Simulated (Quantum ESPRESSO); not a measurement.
# TiO2 (Anatase): band edges, effective masses and transport, part 5 of 7

Wanted: the gap, valleys, effective masses and constant-relaxation-time transport of TiO2 (Anatase).

Quantum ESPRESSO 7.5; DFT PBEsol, scalar-relativistic, plane waves, GBRV ultrasoft pseudopotentials.

So far, gap on the ground-state mesh (eV): step 2 (a first look on a coarse mesh) 2.12; step 3 (relaxation) 2.14. The relaxed cell has a = 3.772, c = 9.551 Å (conventional setting).

## 6. Bands along a path

Eigenvalues along a path through the zone show the dispersion between the points of the mesh.

A path through the symmetry points, for the eye.

The input, bands.in:

```
&CONTROL
  verbosity = 'high'
  calculation = 'bands'
  prefix      = 'x'
  outdir      = './tmp'
  pseudo_dir  = './pseudo'
/
&SYSTEM
  nbnd = 36
  ibrav       = 0
  nat         = 6
  ntyp        = 2
  ecutwfc     = 45.0
  ecutrho     = 270.0
  occupations = 'fixed'
/
&ELECTRONS
  diago_full_acc = .true.
  diago_thr_init = 1.0d-9
  conv_thr         = 1.0d-12
  mixing_beta      = 0.7
  electron_maxstep = 100
/
ATOMIC_SPECIES
 Ti     47.8670  Ti.upf
 O      15.9990  O.upf
CELL_PARAMETERS angstrom
    -1.886149862    1.886149862    4.775344986
     1.886149862   -1.886149862    4.775344986
     1.886149862    1.886149862   -4.775344986
ATOMIC_POSITIONS crystal
 Ti     0.000000000   0.000000000   0.000000000
 Ti     0.750000000   0.250000000   0.500000000
 O      0.207620695   0.207620695   0.000000000
 O      0.957620695   0.457620695   0.500000000
 O      0.542379305   0.042379305   0.500000000
 O      0.792379305   0.792379305   0.000000000
K_POINTS crystal
 76
   0.000000000  0.000000000  0.000000000 1
   0.000000000  0.000000000  0.062500000 1
   0.000000000  0.000000000  0.125000000 1
   0.000000000  0.000000000  0.187500000 1
   0.000000000  0.000000000  0.250000000 1
   0.000000000  0.000000000  0.312500000 1
   0.000000000  0.000000000  0.375000000 1
   0.000000000  0.000000000  0.437500000 1
      [... 68 more points cut here ...]
```

Launch:

```console
OMP_NUM_THREADS=1 mpirun -n 4 pw.x -nk 4 -in bands.in > bands.out
```

Output:

```text
[banner, memory and clock lines left out]
Program PWSCF v.7.5

     Atomic positions and unit cell read from directory:
     ./tmp/x.save/

     Message from routine setup:
     using ibrav=0 with symmetry is DISCOURAGED, use correct ibrav instead

     G-vector sticks info

     bravais-lattice index     =            0
     lattice parameter (alat)  =      10.3365  a.u.
     unit-cell volume          =     458.5785 (a.u.)^3
     number of atoms/cell      =            6
     number of atomic types    =            2
     number of electrons       =        48.00
     number of Kohn-Sham states=           36
     kinetic-energy cutoff     =      45.0000  Ry
     charge density cutoff     =     270.0000  Ry
     Exchange-correlation= SLA  PW   PSX  PSC
                           (   1   4  10   8   0   0   0)

     celldm(1)=  10.336481  celldm(2)=   0.000000  celldm(3)=   0.000000
     celldm(4)=   0.000000  celldm(5)=   0.000000  celldm(6)=   0.000000

     crystal axes: (cart. coord. in units of alat)
               a(1) = (  -0.344828   0.344828   0.873033 )
               a(2) = (   0.344828  -0.344828   0.873033 )
               a(3) = (   0.344828   0.344828  -0.873033 )

     reciprocal axes: (cart. coord. in units 2 pi/alat)
               b(1) = (  0.000000  1.449999  0.572716 )
               b(2) = (  1.449999  0.000000  0.572716 )
               b(3) = (  1.449999  1.449999  0.000000 )

     PseudoPot. # 1 for Ti read from file:
     ./pseudo/Ti.upf
     Pseudo is Ultrasoft + core correction, Zval = 12.0
     Using radial grid of  851 points,  6 beta functions with:
                l(1) =   0
                l(2) =   0
                l(3) =   1
                l(4) =   1
                l(5) =   2
                l(6) =   2
     Q(r) pseudized with  6 coefficients,  rinner =    1.000   1.000   1.000
                                                       1.000   1.000

     PseudoPot. # 2 for O  read from file:
     ./pseudo/O.upf
     Pseudo is Ultrasoft + core correction, Zval =  6.0
     Using radial grid of  737 points,  5 beta functions with:
                l(1) =   0
                l(2) =   0
                l(3) =   1
                l(4) =   1
                l(5) =   2
     Q(r) pseudized with  8 coefficients,  rinner =    0.900   0.900   0.900
                                                       0.900   0.900

     atomic species   valence    mass     pseudopotential
     Ti               12.00    47.86700     Ti( 1.00)
     O                 6.00    15.99900     O ( 1.00)

     16 Sym. Ops., with inversion, found ( 8 have fractional translation)

   Cartesian axes

     site n.     atom                  positions (alat units)
         1        Ti     tau(   1) = (   0.0000000   0.0000000   0.0000000  )
         2        Ti     tau(   2) = (   0.0000000   0.3448279   0.4365167  )
         3        O      tau(   3) = (   0.0000000  -0.0000000   0.3625196  )
         4        O      tau(   4) = (   0.0000000   0.3448279   0.7990364  )
         5        O      tau(   5) = (   0.0000000   0.3448279   0.0739971  )
         6        O      tau(   6) = (   0.0000000  -0.0000000   1.3835474  )

   Crystallographic axes

     site n.     atom                  positions (cryst. coord.)
         1        Ti     tau(   1) = (  0.0000000  0.0000000  0.0000000  )
         2        Ti     tau(   2) = (  0.7500000  0.2500000  0.5000000  )
         3        O      tau(   3) = (  0.2076207  0.2076207 -0.0000000  )
         4        O      tau(   4) = (  0.9576207  0.4576207  0.5000000  )
         5        O      tau(   5) = (  0.5423793  0.0423793  0.5000000  )
         6        O      tau(   6) = (  0.7923793  0.7923793  0.0000000  )

     number of k points=    76
                       cart. coord. in units 2pi/alat
        k(    1) = (   0.0000000   0.0000000   0.0000000), wk =   0.0263158
        k(    2) = (   0.0906249   0.0906249   0.0000000), wk =   0.0263158
        k(    3) = (   0.1812499   0.1812499   0.0000000), wk =   0.0263158
        k(    4) = (   0.2718748   0.2718748   0.0000000), wk =   0.0263158
        k(    5) = (   0.3624997   0.3624997   0.0000000), wk =   0.0263158
        k(    6) = (   0.4531246   0.4531246   0.0000000), wk =   0.0263158
        [...]

                       cryst. coord.
        k(    1) = (   0.0000000   0.0000000   0.0000000), wk =   0.0263158
        k(    2) = (  -0.0000000   0.0000000   0.0625000), wk =   0.0263158
        k(    3) = (  -0.0000000   0.0000000   0.1250000), wk =   0.0263158
        k(    4) = (   0.0000000  -0.0000000   0.1875000), wk =   0.0263158
        k(    5) = (  -0.0000000   0.0000000   0.2500000), wk =   0.0263158
        k(    6) = (  -0.0000000   0.0000000   0.3125000), wk =   0.0263158
        [...]

     Dense  grid:    34327 G-vectors     FFT dimensions: (  60,  60,  60)

     Smooth grid:    18683 G-vectors     FFT dimensions: (  48,  48,  48)

     Dynamical RAM for                 wfc:       1.28 MB

     Dynamical RAM for     wfc (w. buffer):       1.28 MB

     Dynamical RAM for           str. fact:       1.05 MB

     Dynamical RAM for           local pot:       0.00 MB

     Dynamical RAM for          nlocal pot:       3.14 MB

     Dynamical RAM for                qrad:       2.64 MB

     Dynamical RAM for          rho,v,vnew:       6.52 MB

     Dynamical RAM for           G-vectors:       2.11 MB

     Dynamical RAM for          h,s,v(r/c):       0.24 MB

     Dynamical RAM for          <psi|beta>:       0.05 MB

     Dynamical RAM for                 psi:       2.57 MB

     Dynamical RAM for                hpsi:       2.57 MB

     Dynamical RAM for                spsi:       2.57 MB

     Dynamical RAM for      wfcinit/wfcrot:       2.60 MB

     Dynamical RAM for           addusdens:      25.27 MB

     Check: negative core charge=   -0.000006

     The potential is recalculated from file :
     ./tmp/x.save/charge-density

     negative rho (up, down):  2.157E-03 0.000E+00
     Starting wfcs are   36 randomized atomic wfcs

     Band Structure Calculation
     Davidson diagonalization with overlap

     Computing kpt #:     1  of    19 on this pool

     Computing kpt #:     2  of    19 on this pool

     Computing kpt #:     3  of    19 on this pool

     Computing kpt #:     4  of    19 on this pool

     Computing kpt #:     5  of    19 on this pool

     Computing kpt #:     6  of    19 on this pool

     Computing kpt #:     7  of    19 on this pool

     Computing kpt #:     8  of    19 on this pool

     Computing kpt #:     9  of    19 on this pool

     Computing kpt #:    10  of    19 on this pool

     Computing kpt #:    11  of    19 on this pool

     Computing kpt #:    12  of    19 on this pool

     Computing kpt #:    13  of    19 on this pool

     Computing kpt #:    14  of    19 on this pool

     Computing kpt #:    15  of    19 on this pool

     Computing kpt #:    16  of    19 on this pool

     Computing kpt #:    17  of    19 on this pool

     Computing kpt #:    18  of    19 on this pool

     Computing kpt #:    19  of    19 on this pool

     ethr =  1.00E-09,  avg # of iterations = 19.4

     End of band structure calculation

          k = 0.0000 0.0000 0.0000 (  2339 PWs)   bands (ev):

   -48.8190 -48.7557 -25.4263 -25.1805 -25.1805 -25.1066 -25.1066 -25.0138
   -10.3313  -9.2764  -9.1338  -8.7836   3.2437   3.3728   3.3728   3.7478
     5.1387   5.1387   5.2129   6.4618   6.4695   6.4695   6.7705   6.7705
     9.3507  10.1015  11.2925  11.2925  11.3150  11.3150  12.4188  12.6418
    12.6936  13.5838  14.7286  19.1217

          k = 0.0906 0.0906 0.0000 (  2341 PWs)   bands (ev):

   -48.8183 -48.7562 -25.4258 -25.1882 -25.1830 -25.1109 -25.1067 -25.0122
   -10.2919  -9.2518  -9.1170  -8.7718   3.2354   3.2823   3.3258   3.7496
     5.0555   5.1849   5.2655   6.3688   6.3871   6.4693   6.5573   6.8316
     9.5432  10.1320  11.0895  11.2044  11.2240  11.2884  12.6643  12.6954
    12.9117  13.6522  14.8700  19.1658

          k = 0.1812 0.1812 0.0000 (  2335 PWs)   bands (ev):

   -48.8160 -48.7575 -25.4245 -25.2092 -25.1902 -25.1230 -25.1065 -25.0091
   -10.1774  -9.1823  -9.0684  -8.7384   3.0647   3.2008   3.2101   3.7675
     4.8412   5.2618   5.3603   6.0639   6.1409   6.1411   6.5204   6.9449
     9.9848  10.1832  10.7275  11.0539  11.0717  11.2806  12.8198  13.1813
    13.3327  13.8249  15.2600  19.2954

          k = 0.2719 0.2719 0.0000 (  2335 PWs)   bands (ev):

   -48.8124 -48.7598 -25.4224 -25.2387 -25.2006 -25.1412 -25.1050 -25.0075
    -9.9986  -9.0811  -8.9929  -8.6892   2.8142   3.0373   3.1650   3.8259
     4.5756   5.1282   5.3099   5.5684   5.7448   6.0618   6.6161   7.0022
    10.2041  10.4622  10.4948  10.9297  10.9890  11.3912  12.9649  13.7389
    13.7480  14.0240  15.8384  19.4933

     [... levels at further points cut ...]
          k = 0.0000 0.0000 0.5727 (  2332 PWs)   bands (ev):

   -48.7875 -48.7875 -25.2238 -25.2238 -25.2049 -25.2049 -25.0819 -25.0819
    -9.7294  -9.7294  -9.0590  -9.0590   3.4599   3.4599   3.5016   3.5016
     5.1556   5.1556   5.8741   5.8741   5.9739   5.9739   7.1312   7.1312
     9.7125   9.7125  11.0553  11.0553  11.5642  11.5642  12.3129  12.3129
    13.1660  13.1660  16.6391  16.6391

     XML data file, pseudopotentials, collected wavefunctions
```

It took 26 s on 4 MPI ranks of Arm Neoverse V1, shared host; peak memory 0.08 GiB.

The electronic bands at the labelled points (eV, zero at the Fermi or highest occupied level of the dense run; v1 is the highest filled band, c1 the lowest empty one):

```tsv
point	v4	v3	v2	v1	c1	c2	c3	c4
Γ	-0.78	-0.78	-0.47	-0.47	2.11	2.86	4.05	4.05
halfway	-1.82	-0.99	-0.60	-0.24	2.98	3.15	3.54	3.76
X	-2.10	-2.10	-0.05	-0.05	3.35	3.35	3.85	3.85
halfway	-1.83	-1.83	-0.14	-0.14	3.43	3.43	3.78	3.78
P	-1.62	-1.62	-0.25	-0.25	3.60	3.60	3.62	3.62
halfway	-1.92	-0.97	-0.60	-0.35	3.17	3.29	3.70	3.73
N	-1.99	-0.97	-0.84	-0.65	3.26	3.59	3.59	3.69
halfway	-1.37	-0.81	-0.79	-0.51	2.98	3.26	3.36	3.63
Γ	-0.78	-0.78	-0.47	-0.47	2.11	2.86	4.05	4.05
halfway	-1.08	-1.08	-0.23	-0.23	2.21	2.74	3.87	3.87
M	-1.27	-1.27	-0.11	-0.11	2.47	2.47	3.81	3.81
halfway	-1.33	-0.71	-0.61	-0.55	2.74	3.23	3.45	3.55
S	-1.21	-0.95	-0.92	-0.81	3.24	3.51	3.60	3.64
jump to S0	-1.21	-0.95	-0.92	-0.81	3.24	3.51	3.60	3.64
halfway	-1.51	-0.94	-0.83	-0.56	3.13	3.35	3.36	3.65
Γ	-0.78	-0.78	-0.47	-0.47	2.11	2.86	4.05	4.05
jump to X	-2.10	-2.10	-0.05	-0.05	3.35	3.35	3.85	3.85
halfway	-2.05	-2.05	-0.06	-0.06	3.34	3.34	3.83	3.83
R	-1.93	-1.93	-0.09	-0.09	3.32	3.32	3.79	3.79
jump to G	-1.93	-1.93	-0.09	-0.09	3.32	3.32	3.79	3.79
halfway	-1.09	-1.09	-0.53	-0.53	3.07	3.07	3.56	3.56
M	-1.27	-1.27	-0.11	-0.11	2.47	2.47	3.81	3.81
```

The path shows an indirect gap of 2.10 eV (valence top between Γ and X, conduction bottom at Γ). The least direct gap is 2.44 eV.

[end of part 5 of 7]

[Launcher and loader lines and one remark on files are left out of these logs.]

[Logs are printed without paths, hosts, clocks, repeated set-up lines and the standing remarks that a program may print on its own settings, such as how far it seeks lower states.]

[Hosts, paths, dates, database ids (printed as entryN), source tags and the programs' standing remarks are cut or masked in the printed files.]
